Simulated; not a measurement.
# Pa (I4/mmm, 1 atom in the cell): from the cell to its phonons

Task: relax Pa (I4/mmm, 1 atom in the cell), then find its harmonic phonons.

Calculated with an electronic-structure code; DFT PBEsol, scalar-relativistic, plane waves, norm-conserving pseudopotentials (PseudoDojo family; the program's own files past Rn).

This is a report of a sequence of runs, with most program output left out.

## 1. Set-up

It takes space group I4/mmm (No. 139, tetragonal). Conventional cell: a = 3.925 Å, b = 3.925 Å, c = 3.238 Å, α = 90.00°, β = 90.00°, γ = 90.00°. Nearest to Pa lie 10 Pa at 3.21 to 3.24 Å.

As a file:

```cif
data_structure
_symmetry_space_group_name_H-M 'I4/mmm'
_symmetry_Int_Tables_number 139
_cell_length_a 3.9250
_cell_length_b 3.9250
_cell_length_c 3.2380
_cell_angle_alpha 90.000
_cell_angle_beta 90.000
_cell_angle_gamma 90.000
_cell_volume 49.88
loop_
_atom_site_label
_atom_site_type_symbol
_atom_site_symmetry_multiplicity
_atom_site_Wyckoff_symbol
_atom_site_fract_x
_atom_site_fract_y
_atom_site_fract_z
_atom_site_occupancy
Pa1 Pa 2 a 0.00000 0.00000 0.00000 1
```

## 2. Bringing the structure to rest

The volume is held at the value of the starting cell, while the atoms and the shape relax as far as symmetry allows.

input.yaml

```yaml
crystal:
  lattice:
    - [-1.9625, 1.9625, 1.619]
    - [1.9625, -1.9625, 1.619]
    - [1.9625, 1.9625, -1.619]
  atoms:
    - { symbol: Pa, position: [0.0, 0.0, 0.0] }
kpoints:
  mp_grid: { grid: [16, 16, 16] }
hamiltonian:
  xc: pbesol
  pseudopotentials: { kind: nc, accuracy: standard }
scf:
  occupations: { method: gaussian, width: 0.1 }
output:
  forces: true
  stress: true
  eigenvalues: true
relax:
  adjacent_minimum: "off"
  f_tol: 0.005
  max_steps: 80
  cell: { stress_tol: 0.05, fix: [volume] }
```

Launch:

```sh
dft run input.yaml --threads 16 --pin off --max-ram 61440MiB --backend cuda --events-out ev --progress --plain --runs-dir out --max-vram 78GiB
```

Run time: 11 s. Hardware: 1 × NVIDIA GB200 with 16 threads of Arm Neoverse V2, shared host; peak memory 1.2 GiB; 56 s of CPU time.

Step by step:

| step | energy less that of the first step (eV) | largest force component (eV/Å) | pressure (GPa) | volume (Å³) |
| --- | --- | --- | --- | --- |
| 1 | 0.0000 | 0.0000 | -6.05 | 24.94 |
| 2 | -0.0017 | 0.0000 | -5.97 | 24.94 |
| 3 | -0.0030 | 0.0000 | -6.04 | 24.94 |
| 4 | -0.0030 | 0.0000 | -6.04 | 24.94 |
| 5* | -0.0030 | 0.0000 | -6.03 | 24.94 |

Relaxation steps marked * repeat the geometry before them on a plane-wave basis chosen anew for their cell, so energy and pressure can jump there.

| conventional cell, symmetrised | before | after | change |
| --- | --- | --- | --- |
| a (Å) | 3.925 | 3.950 | +0.6 % |
| b (Å) | 3.925 | 3.950 | +0.6 % |
| c (Å) | 3.238 | 3.197 | -1.3 % |
| volume (Å³/atom) | 24.94 | 24.94 | +0.0 % |

The relaxed structure:

```
Pa
1.0
    -1.97505    1.97505    1.59850
     1.97505   -1.97505    1.59850
     1.97505    1.97505   -1.59850
Pa
1
Direct
  0.00000 0.00000 0.00000
```

This step gave:

* pressure: -6.035 GPa
* volume per atom: 24.94 Å³
* gap on the k-mesh: 0 eV

In this step the volume went from 24.94 to 24.94 Å³/atom.

## 3. Tight relaxation

At the same fixed volume the relaxation is repeated with tight tolerances, on the k mesh and occupations of the phonon run that follows.

input.yaml, the sections that differ from step 2:

```yaml
crystal:
  lattice:
    - [-1.9750459271, 1.9750459271, 1.598496838]
    - [1.9750459271, -1.9750459271, 1.598496838]
    - [1.9750459271, 1.9750459271, -1.598496838]
  atoms:
    - { symbol: Pa, position: [0.0, 0.0, 0.0] }
scf:
  occupations: { method: methfessel_paxton, width: 0.2 }
relax:
  adjacent_minimum: "off"
  f_tol: 0.001
  max_steps: 60
  cell: { stress_tol: 0.01, fix: [volume] }
# kpoints, hamiltonian, output: as in step 2
```

It took 9.3 s on 1 × NVIDIA GB200 with 16 threads; peak memory 1.2 GiB.

Little changed from the start: no atom moved by 0.005 Å and no cell edge by 0.1 %.

Numbers from this step:

| Property | Result |
| --- | --- |
| pressure | -6.050 GPa |

The forces vanish by symmetry. The volume is held at 24.94 Å³/atom, so a pressure of -6.05 GPa remains at this level.

## 4. Response at finite wavevector

Stability and thermal properties need the whole zone. Linear response on a 4×4×4 q mesh gives force constants as far as a supercell of that size would.

input.yaml, the sections that differ from step 3:

```yaml
crystal:
  lattice:
    - [-1.974918469, 1.974918469, 1.5987031735]
    - [1.974918469, -1.974918469, 1.5987031735]
    - [1.974918469, 1.974918469, -1.5987031735]
  atoms:
    - { symbol: Pa, position: [0.0, 0.0, 0.0] }
output:
  eigenvalues: true
phonons:
  method: dfpt
  qmesh: [4, 4, 4]
  temperatures: { t_max: 400, t_step: 50 }
  qpath:
    path:
      - [[0.0, 0.0, 0.0], [0.0, 0.0, 0.5], [-0.5, 0.5, 0.5], [0.0, 0.0, 0.0], [0.41382393, 0.41382393, -0.41382393], [0.25, 0.25, 0.25], [0.0, 0.5, 0.0], [-0.41382393, 0.58617607, 0.41382393], [-0.5, 0.5, 0.5]]
      - [[0.0, 0.0, 0.5], [0.25, 0.25, 0.25]]
    npoints: 10
# kpoints, hamiltonian, scf: as in step 3
# relax: removed
```

The job ended after 43 s (1 × NVIDIA GB200 with 16 threads; peak memory 8.4 GiB).

This step gave:

```yaml
sum_rule_residual_before_enforcement: 0.001245 eV/Å²
lowest_frequency_on_the_path: 0 cm⁻¹
highest_frequency_on_the_path_or_at_a_solved_wavevector: 119.7 cm⁻¹
mean_frequency: 79 cm⁻¹
debye_temperature_second_moment: 152 K
logarithmic_mean_frequency: 75.3 cm⁻¹
lowest_mode_on_the_q_mesh_acoustic_modes_at_gamma_apart: 4.99 cm⁻¹
zero_point_energy_per_atom: 14.69 meV
heat_capacity_at_300_k: 24.62 J/(mol atoms K)
vibrational_entropy_at_300_k: 50.51 J/(mol atoms K)
```

Frequencies (cm⁻¹) solved at each irreducible wavevector; negative means imaginary. Frequencies by wavevector, by row:

| q in reciprocal lattice units | star | mode 1 | mode 2 | mode 3 |
| --- | --- | --- | --- | --- |
| 0 0 0 | 1 | 0 | 0 | 0 |
| 0 0 0.25 | 4 | 15.8 | 51.8 | 75.3 |
| 0 0 -0.5 | 2 | 5 | 68 | 93.6 |
| 0 0.25 0 | 8 | 52.7 | 59.1 | 91 |
| 0 0.25 0.25 | 16 | 57.6 | 86.3 | 100.5 |
| 0 -0.5 0 | 4 | 60.8 | 66.6 | 119.7 |
| 0 -0.5 0.25 | 8 | 68.3 | 88.2 | 114.3 |
| 0.25 0.25 0.25 | 2 | 83.7 | 83.7 | 117.8 |
| 0.25 0.25 -0.25 | 2 | 87.5 | 87.5 | 109.6 |
| 0.25 -0.5 -0.5 | 8 | 83.4 | 89.1 | 108.7 |
| 0.25 -0.25 0.25 | 4 | 59 | 72.7 | 85.4 |
| 0.25 -0.25 -0.5 | 4 | 71.9 | 80.4 | 81.4 |
| -0.5 -0.5 -0.5 | 1 | 82.5 | 85.8 | 85.8 |

Interpolated from a 4×4×4 q mesh. Phonon branches along the path, in cm⁻¹:

| point | branch 1 | branch 2 | branch 3 |
| --- | --- | --- | --- |
| Γ | 0 | 0 | 0 |
| halfway | 16 | 52 | 75 |
| X | 5 | 68 | 94 |
| halfway | 72 | 80 | 81 |
| M | 82 | 86 | 86 |
| halfway | 59 | 73 | 85 |
| Γ | 0 | 0 | 0 |
| halfway | 79 | 79 | 102 |
| Z | 91 | 91 | 101 |
| halfway | 72 | 94 | 112 |
| P | 84 | 84 | 118 |
| halfway | 75 | 77 | 118 |
| N | 61 | 67 | 120 |
| halfway | 84 | 88 | 115 |
| Z1 | 91 | 91 | 101 |
| halfway | 87 | 87 | 88 |
| M | 82 | 86 | 86 |
| jump to X | 5 | 68 | 94 |
| halfway | 51 | 97 | 97 |
| P | 84 | 84 | 118 |

Tetrahedra on a 28×28×24 mesh, mean over bins of 1 cm-1. Interpolated from a 4×4×4 q mesh. The phonon density of states by wavenumber; read off at these points:

| wavenumber (cm⁻¹) | phonon density of states (1/cm⁻¹/cell) |
| --- | --- |
| 0.5 | 0 |
| 3.5 | 4.0e-5 |
| 6.5 | 1.8e-4 |
| 10.5 | 7.8e-4 |
| 13.5 | 0.00155 |
| 16.5 | 0.00282 |
| 19.5 | 0.00375 |
| 23.5 | 0.00462 |
| 26.5 | 0.00536 |
| 29.5 | 0.00614 |
| 32.5 | 0.00703 |
| 35.5 | 0.00806 |
| 39.5 | 0.00957 |
| 42.5 | 0.0110 |
| 45.5 | 0.0125 |
| 48.5 | 0.0146 |
| 51.5 | 0.0168 |
| 55.5 | 0.0213 |
| 58.5 | 0.0261 |
| 61.5 | 0.0375 |
| 64.5 | 0.0467 |
| 67.5 | 0.0666 |
| 68.5 | 0.0664 |
| 71.5 | 0.0524 |
| 74.5 | 0.0489 |
| 77.5 | 0.0480 |
| 80.5 | 0.0501 |
| 84.5 | 0.0666 |
| 86.5 | 0.0813 |
| 87.5 | 0.0743 |
| 90.5 | 0.0601 |
| 93.5 | 0.0537 |
| 96.5 | 0.0186 |
| 100.5 | 0.0162 |
| 103.5 | 0.0173 |
| 106.5 | 0.0192 |
| 109.5 | 0.0225 |
| 113.5 | 0.0339 |
| 115.5 | 0.0589 |
| 116.5 | 0.0460 |
| 119.5 | 0.00485 |

Second derivatives of the energy by pair, one row for each kind of neighbour of each atom listed. Each entry sums the pair over the periodic images of the supercell that the q mesh stands for, and in a polar crystal it holds the long-range dipole part too. Force constants by pair, by row:

| atom | neighbour | distance (Å) | third of the trace (eV/Å²) | along the pair's line (eV/Å²) |
| --- | --- | --- | --- | --- |
| Pa1 | itself | 0 | 5.703 | – |
| Pa1 | Pa | 3.197 | -0.8159 | -1.642 |
| Pa1 | Pa | 3.218 | -0.3962 | -1.182 |
| Pa1 | Pa | 3.95 | -0.0367 | -0.3515 |
| Pa1 | Pa | 5.082 | -0.0184 | -0.0663 |
| Pa1 | Pa | 5.55 | 0.0345 | 0.0976 |
| Pa1 | Pa | 5.586 | 0.0204 | 0.0537 |
| Pa1 | Pa | 6.395 | -0.1753 | -0.326 |
| Pa1 | Pa | 6.436 | -0.1612 | -0.4202 |

Harmonic thermodynamic functions per atom, from the density of states. Interpolated from a 4×4×4 q mesh. Thermodynamic functions, by row:

| T (K) | F_vib (meV/atom) | S (J/mol-atom/K) | C_V (J/mol-atom/K) |
| --- | --- | --- | --- |
| 0 | 14.69 | 0 | 0 |
| 50 | 12.83 | 10.61 | 16.42 |
| 100 | 3.54 | 24.34 | 22.29 |
| 200 | -30.96 | 40.6 | 24.23 |
| 300 | -78.51 | 50.51 | 24.62 |
| 400 | -134.7 | 57.62 | 24.76 |

Harmonic mean-square displacement, third of the trace. Interpolated from a 4×4×4 q mesh. Mean square displacements, by row:

| T (K) | Pa1 U_eq (Å²) |
| --- | --- |
| 0 | 0.00104 |
| 100 | 0.00287 |
| 300 | 0.00815 |
| 600 | 0.01621 |

Symmetry leaves 13 wavevectors to solve. The lowest mode among them, the acoustic zeros apart, lies at q = (0, 0, -0.5) and is real, 5.0 cm⁻¹.

## 5. What came out

```
space group after relaxation (within 0.01 Å)            : I4/mmm
volume per atom                                         : 24.9 Å³
electronic character                                    : no gap on this mesh
lowest mode on the q mesh (acoustic modes at Γ apart)   : 5.0 cm⁻¹
highest frequency on the path or at a solved wavevector : 120 cm⁻¹
zero-point energy per atom                              : 14.7 meV
heat capacity at 300 K                                  : 24.6 J/(mol atoms K)
vibrational entropy at 300 K                            : 50.5 J/(mol atoms K)
Debye temperature (second moment)                       : 152 K
imaginary modes on the 4×4×4 q mesh                     : none
```

In words: The structure is a minimum as far as tested: no mode is imaginary at the 13 irreducible wavevectors of the 4×4×4 mesh, and the softest away from the acoustic zeros lies at 5 cm⁻¹. The volume was held at that of the database entry and not relaxed, so the modes belong to a cell under -6.05 GPa at this level. With no gap, or one that is small against the smearing, the frequencies hang on the k mesh and the smearing, most of all near Kohn anomalies. Spin-orbit coupling is left out, which can matter for the heavy elements here. These are harmonic frequencies at zero temperature: anharmonic shifts, linewidths and thermal expansion are left out.

[Logs are printed without paths, hosts, clocks, repeated set-up lines and the standing remarks that a program may print on its own settings, such as how far it seeks lower states.]

[Hosts, paths, dates, database ids (printed as entryN), source tags and the programs' standing remarks are cut or masked in the printed files.]
